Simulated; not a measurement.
# EuO (Fm-3m): phonons against volume, part 2 of 5

Aim: how the vibrations of EuO shift with volume, and the expansion that follows.

DFT PBEsol+U, scalar-relativistic, plane waves, PAW.

So far. Step 2 (Probe on a coarse mesh): The start is under -3.0 GPa at this level and looks like an insulator or semiconductor on this mesh.

### 5. Relaxing to small residual forces and stress

The relaxation is repeated with tighter thresholds on force and stress, since phonons are sensitive to what is left; a change of mesh or smearing in the input moves the cell too.

File input.yaml:

```yaml
crystal:
  lattice:
    - [0.0, 2.5431540753, 2.5431540753]
    - [2.5431540753, 0.0, 2.5431540753]
    - [2.5431540753, 2.5431540753, 0.0]
  atoms:
    - { symbol: Eu, position: [0.0, 0.0, 0.0], spin: -7.41 }
    - { symbol: O, position: [0.5, 0.5, 0.5] }
kpoints:
  mp_grid: { grid: [16, 16, 16] }
hamiltonian:
  xc: pbesol
  hubbard:
    sites: [{ species: Eu, l: f, u_eff: 6.0 }]
    projectors: ortho-atomic
scf:
  occupations: { method: gaussian, width: 0.15 }
  lower_state_search: "off"
output:
  forces: true
  stress: true
  eigenvalues: true
  populations: true
magnetization:
  spin_polarized: true
relax:
  adjacent_minimum: "off"
  f_tol: 0.001
  max_steps: 60
  cell: { stress_tol: 0.01 }
```

On the command line:

```sh
$ dft run input.yaml --threads 8 --pin off --max-ram 16384MiB --backend cpu --events-out ev --progress --plain --runs-dir out
```

Numbers of over 12 decimals in the logs are rounded to 6 here.

The log of the run:

```text
[...]
Crystal: 2 atoms, lattice volume = 32.896 Å³
Basis set: ecut = 420 eV, 645 PW (Γ), exchange–correlation on 50×50×50 points (8 copies of the dense FFT grid, shifted against one another)
Bands: 20, of which v1, the nominal top of the filled ones, is band 12 counted from 1 (11 counted from 0)
Symmetry: 48 space group operations
[...]
cell:  # Å, volume = 32.8898 Å³
    - [0, 2.542984, 2.542984]
    - [2.542984, 0, 2.542984]
    - [2.542984, 2.542984, 0]
  atoms:
    - { symbol: Eu, position: [0, 0, 0] }
    - { symbol: O, position: [0.500000, 0.500000, 0.500000] }
--- Löwdin populations: 2 sites ---
  site symbol       q [e]    m [muB]
     0     Eu     16.3746    -7.1010
     1      O      6.5733     0.1121
  spilling = 0.002266 (of n_electrons = 23.000000)
[key lines of the parts left out:]
SCF converged after 6 iterations
Magnetization: -7.0000 μB (8.0000 up, 15.0000 down)
Free energy (F): -9227.964657 eV
Fermi energy:    13.299903 eV
P = ⅓ Tr σ = -0.0007 GPa (-0.007 kbar)
```

Run time: 7.8 s. Hardware: 8 threads of Arm Neoverse V1, shared host; peak memory 0.57 GiB.

Little changed from the start: no atom moved by 0.005 Å and no cell edge by 0.1 %.

Numbers from this step:

| Item | Value |
| --- | --- |
| site moments | -6.736, 0.09040 μB |
| pressure | -7.48e-4 GPa |
| volume per atom | 16.44 Å³/atom |

The residual pressure is -7.5e-4 GPa, small enough for phonons.

### 6. Lattice dynamics at this volume, V/V0 1

The same q-mesh and k-mesh are kept at every volume, so that much of their error can cancel in the differences.

input.yaml, the sections that differ from step 5:

```yaml
crystal:
  lattice:
    - [0.0, 2.5429840747, 2.5429840747]
    - [2.5429840747, 0.0, 2.5429840747]
    - [2.5429840747, 2.5429840747, 0.0]
  atoms:
    - { symbol: Eu, position: [0.0, 0.0, 0.0], spin: -7.41 }
    - { symbol: O, position: [0.5, 0.5, 0.5] }
scf:
  occupations: { method: gaussian, width: 0.15 }
  lower_state_search: "off"
  convergence: { dr2_threshold: 1.0e-10 }
output:
  eigenvalues: true
  populations: true
phonons:
  method: dfpt
  qmesh: [4, 4, 4]
  temperatures: { t_max: 1000, t_step: 50 }
  qpath:
    path:
      - [[0.0, 0.0, 0.0], [0.5, 0.0, 0.5], [0.625, 0.25, 0.625]]
      - [[0.375, 0.375, 0.75], [0.0, 0.0, 0.0], [0.5, 0.5, 0.5], [0.5, 0.25, 0.75], [0.5, 0.0, 0.5]]
    npoints: 10
# kpoints, hamiltonian, magnetization: as in step 5
# relax: removed
```

The log of the run:

```text
[...]
Crystal: 2 atoms, lattice volume = 32.890 Å³
Basis set: ecut = 420 eV, 645 PW (Γ), exchange–correlation on 50×50×50 points (8 copies of the dense FFT grid, shifted against one another)
Bands: 20, of which v1, the nominal top of the filled ones, is band 12 counted from 1 (11 counted from 0)
Symmetry: 48 space group operations
k-points: 349 of 4096 (irreducible under 8 space group operations, time reversal used)
[...]
Starting moments: Σ|m| = 7.41 μB on 1 of 2 sites
[...]
SCF iter   1: F=—  HF=-9226.945239 eV  |F-HF|=—  |Δ(HF+E_count)|=         —  Δρ=3.44e-1 (↑2.67e-1 ↓3.44e-1)  dr2=6.23e0  dr2_m=2.71e1  M=-7.000 μB ∫|m|=7.232 μB  β_m=1.00  ethr=3.10e-3  ⟨swp⟩=5.0  Hψ=55435  notcnv=0
[...]
SCF iter  14: F=-9227.964657 eV  HF=-9227.964657 eV  |F-HF|=5.46e-11  |Δ(HF+E_count)|=  3.64e-12  Δρ=4.21e-7 (↑6.51e-8 ↓4.21e-7)  dr2=6.50e-11  dr2_m=1.23e-11  M=-7.000 μB ∫|m|=7.209 μB  ethr=1.00e-12  ⟨swp⟩=13.5  Hψ=84458  notcnv=0
the search or the solves at the SCF's close seem to have found levels that the self-consistency loop had missed (the run counts 2). By its estimate they hold under 1e-12 electrons; where the run keeps them, the occupations were computed again with them
SCF 1 converged in 14 iterations: F = -9227.964657 eV  dr2 = 6.50e-11
[...]
k-points: 145 of 4096
[...]
SCF iter   2: F=-9227.964657 eV  HF=-9227.964657 eV  |F-HF|=9.82e-11  |Δ(HF+E_count)|=   1.52e-7  Δρ=3.31e-7 (↑2.44e-7 ↓3.31e-7)  dr2=7.68e-11  dr2_m=5.01e-12  M=-7.000 μB ∫|m|=7.209 μB  ethr=1.00e-12  ⟨swp⟩=2.8  Hψ=22749  notcnv=0
SCF 2 converged in 2 iterations: F = -9227.964657 eV  dr2 = 7.68e-11
phonons: the bands overlap, so this run is a metal and interpolates without the dipole-dipole term. If the crystal is really an insulator or semiconductor, its LO-TO splitting is missing
DFPT response loops at Γ: preconditioner auto → Kerker (q_TF=auto, 2.570 Å⁻¹) (partly filled bands, converged f_vac=0.000); β = 1.00, the filter's whole step (`scf.mixing.beta` (0.30) is not read by the response loops under this deck's `scf.mixing.preconditioner`; to damp them name `kerker` or `kerker_dos`, under which they read `scf.mixing.beta`, and type it under 1.00, their step now; both keys bind the ground state too); Broyden in place of MSR1
NSCF: frozen V_eff on 145 k-points
[...]
DFPT response loops at q = (0, 0, 0.25) (fractional): preconditioner auto → Kerker (q_TF=auto, 2.570 Å⁻¹) (partly filled bands, converged f_vac=0.000); β = 1.00, the filter's whole step (`scf.mixing.beta` (0.30) is not read by the response loops under this deck's `scf.mixing.preconditioner`; to damp them name `kerker` or `kerker_dos`, under which they read `scf.mixing.beta`, and type it under 1.00, their step now; both keys bind the ground state too); Anderson in place of MSR1
[...]
SCF converged after 14 iterations
Magnetization: -7.0000 μB (8.0000 up, 15.0000 down)
Absolute magnetization: 7.2091 μB (∫|ρ↑−ρ↓|, with the PAW one-centre terms)
[...]
Per-site moments (μB) at R_I (Å): [(-6.736482, 1.048981), (0.090398, 1.048981)]
Free energy (F): -9227.964657 eV
[...]
Internal energy: -9227.964022 eV  (E = F + TS)
E sigma→0 (E₀):  -9227.964340 eV
Entropy (-TS):   -0.000635 eV (-0.317 meV/atom)
Fermi energy:    13.299896 eV
[...]
--- Band table (eV; the first three rows and the last of 698) ---
  k-point 0 ↑: bands = [... 8 lower, 15.1385, 17.2228, 17.2228, 17.2228, 19.6788, 19.6788, 21.2552, 23.0833, ... 4 higher]
  k-point 1 ↑: bands = [... 8 lower, 15.3423, 17.1543, 17.3056, 17.3056, 19.7960, 19.7960, 21.4150, 23.0738, ... 4 higher]
  k-point 2 ↑: bands = [... 8 lower, 15.8888, 17.0205, 17.5490, 17.5490, 20.1282, 20.1282, 21.7913, 23.0464, ... 4 higher]
  k-point 348 ↓: bands = [... 8 lower, 12.2136, 12.2136, 12.3288, 12.3288, 12.4062, 12.4334, 12.5161, 16.4342, ... 4 higher]
Occupation matrices written to <dir>
--- Phonons (Γ-DFPT): 2 representative perturbations + reference, on 349 of 4096 k-points (Σ response iterations 21) ---
  k mesh reduced under 8 symmetry operations, with k and −k counted as one. Each operation leaves every solved perturbation unchanged. A smaller set is not considered because the run has a Hubbard term
  ASR residual: 3.470e-4 → 0.000e0 eV/Å²; symmetrization residual: 9.157e-8 eV/Å²
  ASR residual per site (eV/Å²): 3.47e-4 2.54e-6
  Γ frequencies (cm⁻¹): 0.00 0.00 0.00 173.06 173.06 173.06
--- Phonons (arbitrary-q DFPT): 8 irreducible q on the 4×4×4 mesh ---
  q = [0.0000, 0.0000, 0.0000] (star 1, of the zone-centre solve; hermiticity 1.15e-7, symmetrization 3.80e-13): -0.00 0.00 0.00 173.06 173.06 173.06
  q = [0.0000, 0.0000, 0.2500] (star 8, 2 solved perturbations in 2176 linear systems a pass and spin channel, the states on 816 of 4096 k-point pairs; hermiticity 9.69e-11, symmetrization 7.12e-12): 60.40 60.40 116.06 243.70 243.70 380.70
[...]
sum rule: each row above includes the acoustic sum rule's correction from the zone centre's row sums; it moved no ω² by more than (0.79 cm⁻¹)²
  mesh force constants: q→R imaginary residual 9.51e-19; ASR residual 3.470e-4 → 0.000e0 eV/Å²; symmetrization residual 3.553e-15 eV/Å²
  interpolated dispersion: 62 rows × 6 modes
  density of states and harmonic sums: on the 24×24×24 q-mesh, interpolated from the force constants of a 4×4×4 supercell (no non-analytic term)
  largest difference from the sums on the solved wave vectors: F 1.18e-2 eV, S 1.58e-5 and C_V 4.02e-6 eV/K
  zero-point energy: 0.072104 eV/cell   skipped modes (ω ≤ 0): 3   left out of the sums: 3.62e-5 of the cell's modes: C_V's classical limit lies that fraction below 3 k_B per atom; for a crystal, a wire or a layer, F and S can be off by more, and a phonons.interpolated_qmesh denser along its periods is the remedy for the sampling
--- Löwdin populations: 2 sites ---
  site symbol       q [e]    m [muB]
     0     Eu     16.3746    -7.1010
     1      O      6.5733     0.1121
  spilling = 0.002266 (of n_electrons = 23.000000)
```

It took 13 min on 8 threads; peak memory 10 GiB.

This step gave:

```
Γ frequencies                            : 0, 0, 0, 173.1, 173.1, 173.1 cm⁻¹ (negative: imaginary)
lowest frequency on the path             : 0 cm⁻¹
zero-point energy                        : 0.07210 eV/cell
point group                              : m-3m
highest frequency                        : 406.4 cm⁻¹
Debye temperature from the second moment : 405 K
```

No LO-TO term. The phonon branches at the labelled points (cm⁻¹):

```csv
point,branch 1,branch 2,branch 3,branch 4,branch 5,branch 6
Γ,0,0,0,173,173,173
halfway,69,69,120,206,206,357
X,95,95,141,205,205,275
halfway,95,106,138,222,243,272
U,94,126,129,256,263,304
jump to K,94,126,129,256,263,304
halfway,65,82,128,238,265,380
Γ,0,0,0,173,173,173
halfway,60,60,116,244,244,381
L,78,78,167,290,290,397
halfway,88,102,151,272,277,355
W,112,122,122,257,257,311
halfway,104,106,135,233,265,269
X,95,95,141,205,205,275
```

The phonon branches as a text plot (rows in cm⁻¹):

```
    398 |                                    ******
    381 |                      **           *      **
    364 |      *             **  *                   *
    347 |    ** *           *              *          **
    330 |        *         *      **                    *
    313 |   *                                            ***
    296 |         **     **               *      **         *
    279 |           ****   *****              ***  *****     ****
    262 |  *            ****    *   *        *         *******
    246 |              * *  ******       *  *              ****
    229 |              **        ***       *                  *
    212 |    **** *****           ** *    *                    **
    195 | ***    *                  *   **
    178 |**                          ****
    161 |                                      *******
    144 |        *******   *****              *       ***     ***
    127 |      **       ****    *            *           *****
    110 |    **        **   ***  *          *         *********
     93 |        ************  *  **       *        *****     ***
     76 |   *  **            *****        *   ********
     59 |  * **                 *****    * ***
     42 |  **                     ***     *
     25 | *                          *  **
      8 |*                            ***
         Γ           X  U|K            Γ         L        W     X
```

Tetrahedra on 24 24 24, mean over bins of 5 cm⁻¹. Phonon density of states against wavenumber; read off at these points:

```csv
wavenumber (cm⁻¹),phonon density of states (1/cm⁻¹/cell)
2,1.0e-5
18,3.5e-4
32,0.00159
42,0.00345
58,0.00956
72,0.0256
88,0.0481
92,0.0510
102,0.0317
112,0.0216
128,0.0103
138,0.0483
142,0.0399
158,0.00924
172,2.0e-5
182,7.6e-4
198,0.0019
212,0.0125
228,0.0156
238,0.0197
252,0.0286
268,0.0371
282,0.0338
298,0.00392
308,0.00533
322,0.00753
338,0.00853
352,0.0104
362,0.0123
368,0.0122
378,0.0122
392,0.00677
408,1.2e-4
```

Harmonic. Thermo, by row:

```csv
T (K),F_vib (meV/atom),S (J/mol-atom/K),C_V (J/mol-atom/K)
0,36.05,0,0
50,35.55,3.334,6.768
100,31.98,10.48,14.13
150,24.79,17.11,18.43
200,14.42,22.76,20.76
250,1.35,27.55,22.08
300,-14.02,31.65,22.87
350,-31.36,35.22,23.39
400,-50.45,38.37,23.73
450,-71.07,41.18,23.98
500,-93.07,43.71,24.15
550,-116.3,46.02,24.29
600,-140.7,48.14,24.39
650,-166.2,50.09,24.47
700,-192.6,51.91,24.53
750,-220,53.6,24.59
800,-248.2,55.19,24.63
850,-277.2,56.69,24.66
900,-306.9,58.1,24.69
950,-337.4,59.43,24.72
1000,-368.5,60.7,24.74
```

The modes has structure finer than the step of the table below, so its rows give means over 10 cm⁻¹, whole bins alone (the curve runs from -10 to 428 cm⁻¹). Peaks (cm⁻¹: height): Eu 89.3: 0.0490, 138.9: 0.0442; O 268.6: 0.0364, 367.9: 0.0125.

Phonopy on the run's constants, 19x19x19 mesh, Gaussian sigma 3.1 cm⁻¹. Table of modes by wavenumber; means over each step; values in 1/cm⁻¹/cell:

```csv
wavenumber (cm⁻¹),Eu,O
0,3.3e-5,2.7e-6
10,8.9e-5,7.5e-6
20,4.6e-4,4.2e-5
30,0.00137,1.0e-4
40,0.00281,1.6e-4
50,0.00598,2.5e-4
60,0.0112,3.1e-4
70,0.0229,3.7e-4
80,0.0421,3.5e-4
90,0.0481,3.7e-4
100,0.0371,3.0e-4
110,0.0239,2.1e-4
120,0.0152,2.2e-4
130,0.0191,2.9e-4
140,0.0385,4.0e-4
150,0.0191,1.9e-4
160,0.00739,5.0e-5
170,0.00109,8.7e-5
180,5.2e-5,5.4e-4
190,8.8e-5,0.00121
200,1.7e-4,0.00349
210,3.5e-4,0.0104
220,3.4e-4,0.0125
230,3.6e-4,0.0174
240,2.9e-4,0.0205
250,2.4e-4,0.0269
260,1.5e-4,0.0320
270,1.1e-4,0.0345
280,9.3e-5,0.0321
290,3.5e-5,0.0152
300,4.0e-5,0.00409
310,3.0e-5,0.00613
320,6.9e-5,0.00725
330,6.7e-5,0.00789
340,8.4e-5,0.00849
350,1.4e-4,0.0101
360,1.9e-4,0.0113
370,2.4e-4,0.0120
380,2.3e-4,0.0107
390,1.5e-4,0.00728
400,8.7e-5,0.00382
410,1.4e-5,4.7e-4
420,0,1.2e-6
```

No LO-TO term. The modes at Γ (shares of kinetic energy by element, %):

```csv
mode,frequency (cm⁻¹),symmetry,Eu %,O %
1,0.0,T1u,90,10
2,0.0,T1u,90,10
3,0.0,T1u,90,10
4,173.1,T1u,10,90
5,173.1,T1u,10,90
6,173.1,T1u,10,90
```

Displacements in mode 5 (173.1 cm⁻¹), the largest set to 1:
```
Eu1 -0.11  0.01 -0.03
O2   1.00 -0.09  0.26
```

No mode is imaginary beyond numerical noise at the solved wavevectors.

### 7. Single point at a scaled cell, V/V0 1.015

Symmetry fixes every atom, so a single point at the scaled cell gives the energy and pressure of this member.

The cell differs from the one that the last finished run ended in (a 3.596 → 3.614 Å, b 3.596 → 3.614 Å, c 3.596 → 3.614 Å).

input.yaml, the sections that differ from step 6:

```yaml
crystal:
  lattice:
    - [0.0, 2.555635945, 2.555635945]
    - [2.555635945, 0.0, 2.555635945]
    - [2.555635945, 2.555635945, 0.0]
  atoms:
    - { symbol: Eu, position: [0.0, 0.0, 0.0], spin: -7.41 }
    - { symbol: O, position: [0.5, 0.5, 0.5] }
scf:
  occupations: { method: gaussian, width: 0.15 }
  lower_state_search: "off"
output:
  forces: true
  stress: true
  eigenvalues: true
  populations: true
# kpoints, hamiltonian, magnetization: as in step 6
# phonons: removed
```

The log of the run:

```text
[...]
Crystal: 2 atoms, lattice volume = 33.383 Å³
Basis set: ecut = 420 eV, 645 PW (Γ), exchange–correlation on 50×50×50 points (8 copies of the dense FFT grid, shifted against one another)
Bands: 20, of which v1, the nominal top of the filled ones, is band 12 counted from 1 (11 counted from 0)
Symmetry: 48 space group operations
[...]
k-points: 145 of 4096
[...]
Starting moments: Σ|m| = 7.41 μB on 1 of 2 sites
[...]
SCF iter   1: F=—  HF=-9226.960588 eV  |F-HF|=—  |Δ(HF+E_count)|=         —  Δρ=3.42e-1 (↑2.64e-1 ↓3.42e-1)  dr2=6.30e0  dr2_m=2.72e1  M=-7.000 μB ∫|m|=7.231 μB  β_m=1.00  ethr=3.10e-3  ⟨swp⟩=5.0  Hψ=22910  notcnv=0
[...]
SCF iter  12: F=-9227.962568 eV  HF=-9227.962568 eV  |F-HF|=3.69e-9  |Δ(HF+E_count)|=   4.47e-8  Δρ=8.14e-6 (↑5.70e-6 ↓8.14e-6)  dr2=4.16e-9  dr2_m=1.41e-8  M=-7.000 μB ∫|m|=7.207 μB  ethr=4.35e-10  ⟨swp⟩=5.5  Hψ=22980  notcnv=0
SCF 1 converged in 12 iterations: F = -9227.962568 eV  dr2 = 4.16e-9
[...]
SCF converged after 12 iterations
Magnetization: -7.0000 μB (8.0000 up, 15.0000 down)
Absolute magnetization: 7.2068 μB (∫|ρ↑−ρ↓|, with the PAW one-centre terms)
[...]
Per-site moments (μB) at R_I (Å): [(-6.744855, 1.054200), (0.089547, 1.054200)]
Free energy (F): -9227.962568 eV
[...]
Internal energy: -9227.962072 eV  (E = F + TS)
E sigma→0 (E₀):  -9227.962320 eV
Entropy (-TS):   -0.000496 eV (-0.248 meV/atom)
Fermi energy:    13.053557 eV
[...]
--- Stress (GPa, compression-positive) ---
       -1.377515       0.000000       0.000000
        0.000000      -1.377515      -0.000000
        0.000000       0.000000      -1.377515
  P = ⅓ Tr σ = -1.3775 GPa (-13.775 kbar)
--- Band table (eV; the first three rows and the last of 290) ---
  k-point 0 ↑: bands = [... 8 lower, 14.8157, 16.9833, 16.9833, 16.9833, 19.4043, 19.4043, 21.0231, 22.8340, ... 4 higher]
  k-point 1 ↑: bands = [... 8 lower, 15.0181, 16.9157, 17.0649, 17.0649, 19.5189, 19.5189, 21.1807, 22.8247, ... 4 higher]
  k-point 2 ↑: bands = [... 8 lower, 15.5604, 16.7827, 17.3046, 17.3046, 19.8441, 19.8441, 21.5527, 22.7973, ... 4 higher]
  k-point 144 ↓: bands = [... 8 lower, 11.9724, 11.9724, 12.0829, 12.0829, 12.1567, 12.1823, 12.2661, 16.1843, ... 4 higher]
Occupation matrices written to <dir>
--- Löwdin populations: 2 sites ---
  site symbol       q [e]    m [muB]
     0     Eu     16.3649    -7.0996
     1      O      6.5821     0.1107
  spilling = 0.002303 (of n_electrons = 23.000000)
```

Wall time 3.1 s (8 threads); peak memory 0.53 GiB; 20 s of CPU time.

Numbers from this step:

```
absolute magnetization : 7.207 μB
site moments           : -6.745, 0.08955 μB
pressure               : -1.378 GPa
volume per atom        : 16.69 Å³/atom
```

The cell carries a net spin moment of 7.00 μB and an absolute one of 7.21 μB.

(Part 2 of 5 ends here.)

[Logs are printed without paths, hosts, clocks, repeated set-up lines and the standing remarks that a program may print on its own settings, such as how far it seeks lower states.]

[Hosts, paths, dates, database ids (printed as entryN), source tags and the programs' standing remarks are cut or masked in the printed files.]

[A step with changed settings may run another functional than the one named; its input shows which.]

[Of the runs on displaced cells, only some may be shown.]
